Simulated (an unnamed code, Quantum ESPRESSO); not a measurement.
# Barium (Im-3m): what goes wrong in a phonon run

Aim: a sound run on Barium (Im-3m), then inputs with one fault each.

Calculated with Quantum ESPRESSO 7.5; DFT PBEsol, scalar-relativistic, plane waves, PseudoDojo norm-conserving pseudopotentials.

The database entry behind the starting cell differs from later determinations by our own check (0.1 to 0.3 % short, probably kX units), so it need not match the best structure at ambient conditions.

## 1. Starting point

It takes space group Im-3m (No. 229, cubic). Conventional cell: a = 4.893 Å, b = 4.893 Å, c = 4.893 Å, α = 90.00°, β = 90.00°, γ = 90.00°. Nearest to Ba lie 8 Ba at 4.24 Å.

Structure file:

```
CELL_PARAMETERS angstrom
2.44629 2.44629 2.44629
-2.44629 2.44629 2.44629
-2.44629 -2.44629 2.44629
ATOMIC_POSITIONS crystal
Ba 0.00000 0.00000 0.00000
```

## 2. Self-consistent run for the response

Perturbation theory inherits every error of the wavefunctions, so the threshold is set near the limit of the arithmetic. Occupations are smeared.

The input, scf.in:

```
 &control
    calculation='scf',
    prefix='x',
    outdir='./tmp',
    pseudo_dir='./pseudo',
    tprnfor=.true.,
    tstress=.true.,
 /
 &system
    ibrav=3,
    celldm(1)=9.24563817,
    nat=1,
    ntyp=1,
    ecutwfc=57.0,
    occupations='smearing',
    smearing='mv',
    degauss=0.02,
 /
 &electrons
    conv_thr=1.0d-12,
    mixing_beta=0.7,
    electron_maxstep=100,
 /
ATOMIC_SPECIES
 Ba    137.3270  Ba.upf
ATOMIC_POSITIONS crystal
 Ba     0.000000000   0.000000000   0.000000000
K_POINTS automatic
 10 10 10 0 0 0
```

Launch:

```sh
> OMP_NUM_THREADS=1 mpirun -n 4 pw.x -nk 4 -in scf.in > scf.out
```

Output:

```text
[banners, grids, parts of the stress and lines that vanish by symmetry left out]
Program PWSCF v.7.5
     bravais-lattice index     =            3
     lattice parameter (alat)  =       9.2456  a.u.
[...]
kinetic-energy cutoff     =      57.0000  Ry
     charge density cutoff     =     228.0000  Ry
     scf convergence threshold =      1.0E-12
[...]
Exchange-correlation= PBESOL
                           (   1   4  10   8   0   0   0)
[...]
48 Sym. Ops., with inversion, found
[...]
number of k points=    47  Marzari-Vanderbilt smearing, width (Ry)=  0.0200
[...]
End of self-consistent calculation
[...]
the Fermi energy is     6.3265 ev
!    total energy              =     -56.18601698 Ry
[...]
convergence has been achieved in   8 iterations
[...]
atom    1 type  1   force =     0.00000000    0.00000000    0.00000000
     Total force =     0.000000     Total SCF correction =     0.000000
[...]
total   stress  (Ry/bohr**3)                   (kbar)     P=       -0.01
[...]
XML data file, charge density, pseudopotentials, collected wavefunctions

   JOB DONE.
```

It took 4.8 s on 4 MPI ranks of Arm Neoverse V2, shared host.

Numbers from this step:

- volume per atom: 58.56 Å³
- pressure: -0.001 GPa
- gap on the k-mesh: 0 eV

The cell stands at -0.001 GPa, close enough for phonons.

## 3. Phonons on a q mesh

Linear response treats each wavevector in the unit cell, with no supercell; the 2×2×2 mesh fixes the range of the force constants to be had. The change of the potential is kept for the electron-phonon matrix elements.

The input, ph.in:

```
phonons
 &inputph
    prefix='x',
    outdir='./tmp',
    fildyn='x.dyn',
    tr2_ph=1.0d-18,
    alpha_mix(1)=0.4,
    nmix_ph=8,
    ldisp=.true.,
    nq1=2,
    nq2=2,
    nq3=2,
    electron_phonon='interpolated',
    fildvscf='dvscf',
    el_ph_sigma=0.005,
    el_ph_nsigma=10,
 /
```

Launch:

```sh
> OMP_NUM_THREADS=1 mpirun -n 4 ph.x -nk 4 -in ph.in > ph.out
```

Output:

```text
[banners, grids, parts of the stress and lines that vanish by symmetry left out]
[banner, memory and clock lines left out]
Program PHONON v.7.5

     ./tmp/x.save/

     IMPORTANT: XC functional enforced from input :
     Exchange-correlation= PBESOL
                           (   1   4  10   8   0   0   0)
     Any further DFT definition will be discarded
     Please, verify this is what you really want

     G-vector sticks info

     Reading collected, re-writing distributed wavefunctions in ./tmp/

     Dynamical matrices for ( 2, 2, 2)  uniform grid of q-points
     (   3 q-points):
       N         xq(1)         xq(2)         xq(3)
       1   0.000000000   0.000000000   0.000000000
       2   0.000000000   0.500000000  -0.500000000
       3   0.000000000   0.000000000  -1.000000000

     Number and degeneracy of irreps per q-point
       N         xq(1)         xq(2)         xq(3)   N irreps
       1   0.000000000   0.000000000   0.000000000       1
        3
       2   0.000000000   0.500000000  -0.500000000       3
     No degeneracy
       3   0.000000000   0.000000000  -1.000000000       1
        3

     Saving dvscf to file. Distribute only q points, not irreducible representations.

     Calculation of q =    0.0000000   0.0000000   0.0000000

     phonons

     bravais-lattice index     =            3
     lattice parameter (alat)  =       9.2456  a.u.
     unit-cell volume          =     395.1670 (a.u.)^3
     number of atoms/cell      =            1
     number of atomic types    =            1
     kinetic-energy cut-off    =      57.0000  Ry
     charge density cut-off    =     228.0000  Ry
     convergence threshold     =      1.0E-18
     beta                      =       0.4000
     number of iterations used =            8
     Exchange-correlation= PBESOL
                           (   1   4  10   8   0   0   0)

     celldm(1)=    9.24564  celldm(2)=    0.00000  celldm(3)=    0.00000
     celldm(4)=    0.00000  celldm(5)=    0.00000  celldm(6)=    0.00000

     crystal axes: (cart. coord. in units of alat)
               a(1) = (  0.5000  0.5000  0.5000 )
               a(2) = ( -0.5000  0.5000  0.5000 )
               a(3) = ( -0.5000 -0.5000  0.5000 )

     reciprocal axes: (cart. coord. in units 2 pi/alat)
               b(1) = (  1.0000  0.0000  1.0000 )
               b(2) = ( -1.0000  1.0000  0.0000 )
               b(3) = (  0.0000 -1.0000  1.0000 )

     Atoms inside the unit cell:

     Cartesian axes

     site n.  atom      mass           positions (alat units)
        1  Ba    137.3270   tau(    1) = (    0.00000    0.00000    0.00000  )

     Computing dynamical matrix for
                    q = (   0.0000000   0.0000000   0.0000000 )

     49 Sym.Ops. (with q -> -q+G )

     G cutoff =  493.6838  (  22879 G-vectors)     FFT grid: ( 40, 40, 40)

     number of k points=    47  Marzari-Vanderbilt smearing, width (Ry)=  0.0200

     PseudoPot. # 1 for Ba read from file:
     ./pseudo/Ba.upf
     Pseudo is Norm-conserving + core correction, Zval = 10.0

     Mode symmetry, O_h (m-3m)  point group:

     Atomic displacements:
     There are    1 irreducible representations

     Representation     1      3 modes -  To be done

     Alpha used in Ewald sum =   2.4000

     Representation #   1 modes #   1   2   3

     Self-consistent Calculation
      iter #   1   av.it.:   5.1
      thresh= 1.000E-02 alpha_mix =  0.400 |ddv_scf|^2 =  2.417E-07
      iter #   2   av.it.:   8.7
      thresh= 4.916E-05 alpha_mix =  0.400 |ddv_scf|^2 =  1.910E-08
      iter #   3   av.it.:   9.0
      thresh= 1.382E-05 alpha_mix =  0.400 |ddv_scf|^2 =  8.114E-10
      iter #   4   av.it.:   9.5
      thresh= 2.849E-06 alpha_mix =  0.400 |ddv_scf|^2 =  1.821E-12
      iter #   5   av.it.:   9.2
      thresh= 1.350E-07 alpha_mix =  0.400 |ddv_scf|^2 =  4.273E-13
      iter #   6   av.it.:   8.8
      thresh= 6.537E-08 alpha_mix =  0.400 |ddv_scf|^2 =  9.322E-16
      iter #   7   av.it.:   9.8
      thresh= 3.053E-09 alpha_mix =  0.400 |ddv_scf|^2 =  3.301E-17
      iter #   8   av.it.:   9.4
      thresh= 5.745E-10 alpha_mix =  0.400 |ddv_scf|^2 =  1.979E-18
[...]
End of self-consistent calculation

     Convergence has been achieved

     Number of q in the star =    1
     List of q in the star:
          1   0.000000000   0.000000000   0.000000000

     Diagonalizing the dynamical matrix

     q = (    0.000000000   0.000000000   0.000000000 )

 **************************************************************************
     freq (    1) =      -0.090906 [THz] =      -3.032299 [cm-1]
     freq (    2) =      -0.090906 [THz] =      -3.032299 [cm-1]
     freq (    3) =      -0.090906 [THz] =      -3.032299 [cm-1]
 **************************************************************************

     Mode symmetry, O_h (m-3m)  point group:

     freq (   1-   3) =         -3.0  [cm-1]   --> T_1u G_15  G_4- I
     Electron-phonon interaction  ...

     [... narrower broadenings left out ...]
     Gaussian Broadening:   0.020 Ry, ngauss=   0
     DOS =  8.484793 states/spin/Ry/Unit Cell at Ef=  6.349662 eV
     lambda(    1)=  0.0000   gamma=    0.06 GHz
     lambda(    2)=  0.0000   gamma=    0.05 GHz
     lambda(    3)=  0.0000   gamma=    0.05 GHz
     [... wider broadenings left out ...]

     Number of q in the star =    1
     List of q in the star:
          1   0.000000000   0.000000000   0.000000000

     Calculation of q =    0.0000000   0.5000000  -0.5000000
     [... set-up and bands at k+q left out ...]

     Mode symmetry, D_2h (mmm)  point group:

     Atomic displacements:
     There are    3 irreducible representations

     Representation     1      1 modes -  To be done

     Representation     2      1 modes -  To be done

     Representation     3      1 modes -  To be done

     Message from routine init_vloc:
     Interpolation table for Vloc re-allocated

     Alpha used in Ewald sum =   2.4000

     Representation #   1 mode #   1

     Self-consistent Calculation

[...]
[... iterations left out ...]
[...]
End of self-consistent calculation

     Convergence has been achieved

     Representation #   2 mode #   2

     Self-consistent Calculation

[...]
[... iterations left out ...]
[...]
End of self-consistent calculation

     Convergence has been achieved

     Representation #   3 mode #   3

     Self-consistent Calculation

      iter #   1   av.it.:   5.8
      thresh= 1.000E-02 alpha_mix =  0.400 |ddv_scf|^2 =  1.820E-04

      [... iterations left out ...]
      iter #  11   av.it.:   8.2
      thresh= 1.879E-10 alpha_mix =  0.400 |ddv_scf|^2 =  6.539E-21

     End of self-consistent calculation

     Convergence has been achieved

     Number of q in the star =    6
     List of q in the star:
          1   0.000000000   0.500000000  -0.500000000
          2  -0.500000000  -0.500000000   0.000000000
          3   0.500000000  -0.500000000   0.000000000
[...]
Diagonalizing the dynamical matrix

     q = (    0.000000000   0.500000000  -0.500000000 )

 **************************************************************************
     freq (    1) =       0.696672 [THz] =      23.238468 [cm-1]
     freq (    2) =       1.575902 [THz] =      52.566437 [cm-1]
     freq (    3) =       2.395238 [THz] =      79.896523 [cm-1]
 **************************************************************************

     Mode symmetry, D_2h (mmm)  point group:

     freq (   1-   1) =         23.2  [cm-1]   --> B_2u
     freq (   2-   2) =         52.6  [cm-1]   --> B_1u
     freq (   3-   3) =         79.9  [cm-1]   --> B_3u
     Electron-phonon interaction  ...

     [... narrower broadenings left out ...]
     Gaussian Broadening:   0.020 Ry, ngauss=   0
     DOS =  8.484793 states/spin/Ry/Unit Cell at Ef=  6.349662 eV
     lambda(    1)=  0.8304   gamma=    3.27 GHz
     lambda(    2)=  0.0692   gamma=    1.39 GHz
     lambda(    3)=  0.0206   gamma=    0.96 GHz
     [... wider broadenings left out ...]

     Number of q in the star =    6
     List of q in the star:
[...]
5  -0.500000000   0.000000000   0.500000000
          6  -0.500000000   0.000000000  -0.500000000

     Calculation of q =    0.0000000   0.0000000  -1.0000000
     [... set-up and bands at k+q left out ...]

     Mode symmetry, O_h (m-3m)  point group:

     Atomic displacements:
     There are    1 irreducible representations

     Representation     1      3 modes -  To be done

     Alpha used in Ewald sum =   2.4000

     Representation #   1 modes #   1   2   3

     Self-consistent Calculation

      iter #   1   av.it.:   5.5
      thresh= 1.000E-02 alpha_mix =  0.400 |ddv_scf|^2 =  1.268E-06

      [... iterations left out ...]
      iter #   8   av.it.:  10.0
      thresh= 1.424E-09 alpha_mix =  0.400 |ddv_scf|^2 =  8.235E-19

     End of self-consistent calculation

     Convergence has been achieved

     Number of q in the star =    1
     List of q in the star:
          1   0.000000000   0.000000000  -1.000000000

     Diagonalizing the dynamical matrix

     q = (    0.000000000   0.000000000  -1.000000000 )

 **************************************************************************
     freq (    1) =       2.279313 [THz] =      76.029686 [cm-1]
     freq (    2) =       2.279313 [THz] =      76.029686 [cm-1]
     freq (    3) =       2.279313 [THz] =      76.029686 [cm-1]
 **************************************************************************

     Mode symmetry, O_h (m-3m)  point group:

     freq (   1-   3) =         76.0  [cm-1]   --> T_1u G_15  G_4-
     Electron-phonon interaction  ...

     [... narrower broadenings left out ...]
     Gaussian Broadening:   0.020 Ry, ngauss=   0
     DOS =  8.484793 states/spin/Ry/Unit Cell at Ef=  6.349662 eV
     lambda(    1)=  0.0274   gamma=    1.15 GHz
     lambda(    2)=  0.0273   gamma=    1.15 GHz
     lambda(    3)=  0.0273   gamma=    1.15 GHz
     [... wider broadenings left out ...]

     Number of q in the star =    1
     List of q in the star:
          1   0.000000000   0.000000000  -1.000000000


[key lines of the parts left out:]
the Fermi energy is     6.3265 ev
```

The job ended after 2.5 min (4 MPI ranks).

This step gave:

| Quantity | Value |
| --- | --- |
| largest acoustic frequency at the zone centre before the sum rule | -3.03 cm⁻¹ |
| lowest mode on the q mesh (acoustic ones at the zone centre apart) | 23.24 cm⁻¹ |

Frequencies (cm⁻¹) at each irreducible wavevector; negative means imaginary. Frequencies by wavevector:

```tsv
q (fractions)	star	mode 1	mode 2	mode 3
0 0 0	1	-3.03	-3.03	-3.03
0 0 -0.5	6	23.24	52.57	79.9
-0.5 -0.5 -0.5	1	76.03	76.03	76.03
```

Couplings of single modes at a Gaussian broadening of 0.02 Ry, as ph.x prints them; it sets λ to zero for modes under 20 cm⁻¹. Mode couplings:

```tsv
q (fractions)	mode	frequency (cm⁻¹)	λ	linewidth γ (GHz)
0 0 -0.5	1	23.24	0.8304	3.27
0 0 -0.5	2	52.57	0.0692	1.39
0 0 -0.5	3	79.9	0.0206	0.96
-0.5 -0.5 -0.5	1	76.03	0.0274	1.15
-0.5 -0.5 -0.5	2	76.03	0.0273	1.15
-0.5 -0.5 -0.5	3	76.03	0.0273	1.15
```

The acoustic modes at Γ come out as far as 3.0 cm⁻¹ from zero, where they should vanish, a small numerical error.

## 4. Self-consistent run for the response: a smearing far too narrow for the mesh

scf.in: that of step 2 with these lines changed.

```diff
@@ -16,8 +16,8 @@
     smearing='mv',
-    degauss=0.02,
+    degauss=5.0d-04,
  /
  &electrons
-    conv_thr=1.0d-12,
+    conv_thr=1.0d-10,
     mixing_beta=0.7,
-    electron_maxstep=100,
+    electron_maxstep=60,
  /
```

Launch:

```sh
> OMP_NUM_THREADS=1 mpirun -n 4 pw.x -nk 4 -in scf.in > scf.out
```

Output:

```text
[banners, grids, parts of the stress and lines that vanish by symmetry left out]
[banner, memory and clock lines left out]
Program PWSCF v.7.5

[...]
kinetic-energy cutoff     =      57.0000  Ry
     charge density cutoff     =     228.0000  Ry
     scf convergence threshold =      1.0E-10
[...]
Exchange-correlation= PBESOL
                           (   1   4  10   8   0   0   0)
[...]
48 Sym. Ops., with inversion, found
[...]
number of k points=    47  Marzari-Vanderbilt smearing, width (Ry)=  0.0005
[...]
End of self-consistent calculation
[...]
the Fermi energy is     6.3006 ev
!    total energy              =     -56.18628410 Ry
[...]
convergence has been achieved in   6 iterations
[...]
atom    1 type  1   force =     0.00000000    0.00000000    0.00000000
     Total force =     0.000000     Total SCF correction =     0.000000
[...]
total   stress  (Ry/bohr**3)                   (kbar)     P=       -0.23
[...]
XML data file, charge density, pseudopotentials, collected wavefunctions
```

Wall time 4 s (4 MPI ranks); 16 s of CPU time.

The program raised no error, yet the settings are not those of a careful run.

The fault: a smearing far too narrow for the mesh; the pressure is -0.02300 GPa against -0.001 GPa in the sound run.

With so few points the Fermi surface is sampled by chance; width and mesh have to be chosen together.

[end of part 1 of 2]

[Host names and launcher messages were left out of these logs when they were recorded.]

[Logs are printed without paths, hosts, clocks, repeated set-up lines and the standing remarks that a program may print on its own settings, such as how far it seeks lower states.]

[Hosts, paths, dates, database ids (printed as entryN), source tags and the programs' standing remarks are cut or masked in the printed files.]
